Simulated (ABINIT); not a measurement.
# Li3OBr (Pm-3m): G0W0 in ABINIT against the screening cutoff in the self-energy

Wanted: the cheapest screening cutoff in the self-energy that holds the gap of Li3OBr (Pm-3m).

Program: ABINIT 10.8.3. Level of theory: LDA and many-body steps on it, plane waves. Results are calculated unless marked as measured.

Report form: the programs' logs are mostly left out.

### 1. The structure

It takes space group Pm-3m (No. 221, cubic). The conventional cell has a = 3.949 Å, b = 3.949 Å, c = 3.949 Å, α = 90.00°, β = 90.00°, γ = 90.00°. Nearest to Li lie 2 O at 1.97 Å and 8 Li at 2.79 Å and 4 Br at 2.79 Å. Nearest to Br lie 12 Li at 2.79 Å. Nearest to O lie 6 Li at 1.97 Å. Farther neighbours and most contacts between anions are not listed.

As a file:

```cif
data_structure
_symmetry_space_group_name_H-M 'P 1'
_symmetry_Int_Tables_number 1
_cell_length_a 3.9486
_cell_length_b 3.9486
_cell_length_c 3.9486
_cell_angle_alpha 90.000
_cell_angle_beta 90.000
_cell_angle_gamma 90.000
_cell_volume 61.57
loop_
_atom_site_label
_atom_site_type_symbol
_atom_site_fract_x
_atom_site_fract_y
_atom_site_fract_z
_atom_site_occupancy
Li1 Li 0.50000 0.00000 0.00000 1
Li2 Li 0.00000 0.00000 0.50000 1
Li3 Li 0.00000 0.50000 0.00000 1
Br4 Br 0.50000 0.50000 0.50000 1
O5 O 0.00000 0.00000 0.00000 1
```

The cell and positions are those that the Materials Project relaxed with its own functionals (PBE, PBE+U or r2SCAN), kept fixed.

### 2. Screening, 2×2×2 mesh, 111 bands, screening to 176.9 eV

This step: ABINIT 10.8.3; RPA screening on LDA, plane waves, norm-conserving pseudopotentials.

The RPA dielectric matrix is built and inverted for each q.

run.abi

```
acell 3*1.0 Angstrom
rprim 
  3.948643000000 0.000000000000 0.000000000000
  0.000000000000 3.948643000000 0.000000000000
  0.000000000000 0.000000000000 3.948643000000
ntypat 3
znucl 3 35 8
natom 5
typat 1 1 1 2 3
xred 
  0.500000000000 0.000000000000 0.000000000000
  0.000000000000 0.000000000000 0.500000000000
  0.000000000000 0.500000000000 0.000000000000
  0.500000000000 0.500000000000 0.500000000000
  0.000000000000 0.000000000000 0.000000000000
pp_dirpath "pseudos"
pseudos "Li.upf, Br.upf, O.upf"
ecut 36
ngkpt 2 2 2
nshiftk 1
shiftk 0 0 0
kptopt 1
chksymbreak 0
istwfk *1
occopt 1
irdwfk 1
optdriver 3
nband 111
ecuteps 6.5
inclvkb 2
awtr 1
symchi 1
indata_prefix "in"
outdata_prefix "out"
tmpdata_prefix "tmp"
```

Started as:

```bash
OMP_NUM_THREADS=1 mpirun -n 4 abinit run.abi > log
```

The job ended after 14 s (4 MPI ranks of Arm Neoverse N1, shared host; peak memory 0.68 GiB).

This step gave:

| Quantity | Value |
| --- | --- |
| ε∞ with local fields, on this mesh, along the program's q direction | 4.482 |
| the same without local fields | 5.049 |
| plasma frequency | 22.20 eV |
| plane waves in the screening matrix | 341 |

Local fields lower ε∞ by 11 %. On a Γ-centred mesh this coarse the value itself is usually too large, while a short band sum pulls it down.

### 3. 0.7 Ha

This step: G0W0 on LDA, plane waves, norm-conserving pseudopotentials.

run.abi: that of step 2 with these lines changed.

```diff
@@ -26,8 +26,17 @@
 irdwfk 1
-optdriver 3
+optdriver 4
 nband 111
-ecuteps 6.5
-inclvkb 2
-awtr 1
-symchi 1
+gwcalctyp 0
+ecutsigx 36
+symsigma 1
+nkptgw 2
+kptgw 
+  0.5000000000 0.5000000000 0.0000000000
+  0.0000000000 0.0000000000 0.0000000000
+bdgw 
+  10 13
+  9 14
+ecuteps 0.7
+irdscr 1
+ppmodel 1
 indata_prefix "in"
```

It took 4.9 s on 4 MPI ranks; peak memory 0.23 GiB.

Numbers from this step:

```
G0W0 gap on the points computed              : 7.578 eV
starting gap on the mesh                     : 4.253 eV
k of the valence top                         : 0.5, 0.5, 0
k of the conduction bottom                   : 0.5, 0.5, 0
Z at the valence top                         : 0.848
Z at the conduction bottom                   : 0.858
least direct G0W0 gap on the computed points : 7.578 eV
```

### 4. 1.3 Ha

run.abi: that of step 3 with these lines changed.

```diff
@@ -38,3 +38,3 @@
   9 14
-ecuteps 0.7
+ecuteps 1.3
 irdscr 1
```

It took 5.2 s on 4 MPI ranks; peak memory 0.23 GiB; 20 s of CPU time.

This step gave:

* G0W0 gap on the points computed: 6.503 eV
* starting gap on the mesh: 4.253 eV
* k of the valence top: 0.5, 0.5, 0
* k of the conduction bottom: 0.5, 0.5, 0
* Z at the valence top: 0.809
* Z at the conduction bottom: 0.84
* least direct G0W0 gap on the computed points: 6.503 eV

### 5. 2.3 Ha

The self-energy is evaluated for the states that the input lists, and the levels follow from it, in one-shot runs by the linearised quasiparticle equation.

run.abi: that of step 4 with these lines changed.

```diff
@@ -38,3 +38,3 @@
   9 14
-ecuteps 1.3
+ecuteps 2.3
 irdscr 1
```

Elapsed: 5.7 s, on 4 MPI ranks; peak memory 0.2 GiB.

Numbers from this step:

- G0W0 gap on the points computed: 6.081 eV
- starting gap on the mesh: 4.253 eV
- k of the valence top: 0.5, 0.5, 0
- k of the conduction bottom: 0.5, 0.5, 0
- least direct G0W0 gap on the computed points: 6.081 eV

The gap on the mesh goes from 4.25 eV to 6.08 eV, a correction of +1.83 eV.

### 6. 3.2 Ha

run.abi: that of step 5 with these lines changed.

```diff
@@ -38,3 +38,3 @@
   9 14
-ecuteps 2.3
+ecuteps 3.2
 irdscr 1
```

It took 6.7 s on 4 MPI ranks; peak memory 0.55 GiB; 26 s of CPU time.

Numbers from this step:

| Quantity | Value |
| --- | --- |
| G0W0 gap on the points computed | 6.053 eV |
| starting gap on the mesh | 4.253 eV |
| k of the valence top | 0.5, 0.5, 0 |
| k of the conduction bottom | 0.5, 0.5, 0 |
| least direct G0W0 gap on the computed points | 6.053 eV |

Against the run before, the gap moves by −0.028 eV.

### 7. 4.9 Ha

run.abi: that of step 6 with these lines changed.

```diff
@@ -38,3 +38,3 @@
   9 14
-ecuteps 3.2
+ecuteps 4.9
 irdscr 1
```

Wall time 9.7 s (4 MPI ranks); peak memory 0.58 GiB; 38 s of CPU time.

Numbers from this step:

```yaml
g0w0_gap_on_the_points_computed: 6.029 eV
starting_gap_on_the_mesh: 4.253 eV
k_of_the_valence_top: 0.5, 0.5, 0
k_of_the_conduction_bottom: 0.5, 0.5, 0
least_direct_g0w0_gap_on_the_computed_points: 6.029 eV
```

Against the run before, the gap moves by −0.024 eV.

### 8. 6.5 Ha

run.abi: that of step 7 with these lines changed.

```diff
@@ -38,3 +38,3 @@
   9 14
-ecuteps 4.9
+ecuteps 6.5
 irdscr 1
```

Wall time 18 s (4 MPI ranks); peak memory 0.71 GiB.

Numbers from this step:

```
G0W0 gap on the points computed              : 6.012 eV
starting gap on the mesh                     : 4.253 eV
k of the valence top                         : 0.5, 0.5, 0
k of the conduction bottom                   : 0.5, 0.5, 0
least direct G0W0 gap on the computed points : 6.012 eV
```

Against the run before, the gap moves by −0.017 eV.

### 9. The runs together

Times are wall times on 4 MPI ranks of Arm Neoverse N1, shared host, good to a factor of about two. A run's time includes the screening step that it read.

| run | mesh | bands | screening cutoff (eV) | DFT gap (eV) | gap on the mesh (eV) | direct (eV) | ε∞ used | time |
| --- | --- | --- | --- | --- | --- | --- | --- | --- |
| 0.7 Ha | 2×2×2 | 111 | 19 | 4.253 | 7.578 | 7.578 | 4.48 | 19 s |
| 1.3 Ha | 2×2×2 | 111 | 35.4 | 4.253 | 6.503 | 6.503 | 4.48 | 19 s |
| 2.3 Ha | 2×2×2 | 111 | 62.6 | 4.253 | 6.081 | 6.081 | 4.48 | 20 s |
| 3.2 Ha | 2×2×2 | 111 | 87.1 | 4.253 | 6.053 | 6.053 | 4.48 | 21 s |
| 4.9 Ha | 2×2×2 | 111 | 133.3 | 4.253 | 6.029 | 6.029 | 4.48 | 24 s |
| 6.5 Ha | 2×2×2 | 111 | 176.9 | 4.253 | 6.012 | 6.012 | 4.48 | 32 s |

### 10. Summary of results

```
0.7 Ha       : 7.578 eV
1.3 Ha       : 6.503 eV
2.3 Ha       : 6.081 eV
3.2 Ha       : 6.053 eV
4.9 Ha       : 6.029 eV
6.5 Ha       : 6.012 eV
known limits : not at the basis limit; no spin-orbit coupling; coarse k mesh
```

**Reading.** The setting moved: screening cutoff in the self-energy. From 0.7 Ha to 6.5 Ha the gap moves by −1.57 eV. The last step still moves it by −0.017 eV. Bands and screening cutoff are coupled, so a series along one setting does not show full convergence. Bands and cutoff are finite, so the gap is not at the basis limit. The miss can reach some tenths of an eV and take either sign; the mesh is an error of its own. In the G0W0 runs levels were corrected at 2 k points alone, so a gap called «on the mesh» is the least over those, and an edge elsewhere would be missed. The 2×2×2 mesh is coarse for this cell, which bears on the long-range parts of exchange and screening. The many-body steps are scalar-relativistic: spin-orbit coupling is not in them.

[Paths, hosts, dates, memory and timing lines, banners, echoed tables and standing remarks are left out of the program output.]

[Logs are printed without paths, hosts, clocks, repeated set-up lines and the standing remarks that a program may print on its own settings, such as how far it seeks lower states.]

[Runs of the session that timed out or met a known fault of the program may be left out.]

[Hosts, paths, dates, database ids (printed as entryN), source tags and the programs' standing remarks are cut or masked in the printed files.]

[G0W0 gaps are taken among the corrected bands and points alone; a level outside them can change the order at an edge.]

[Where the unnamed code stands beside ABINIT at settings called matched, ABINIT's density can come from a denser mesh and the files from another edition; pairs whose starting gaps differed by over 0.03 eV were left out, so agreement reads better than it is.]
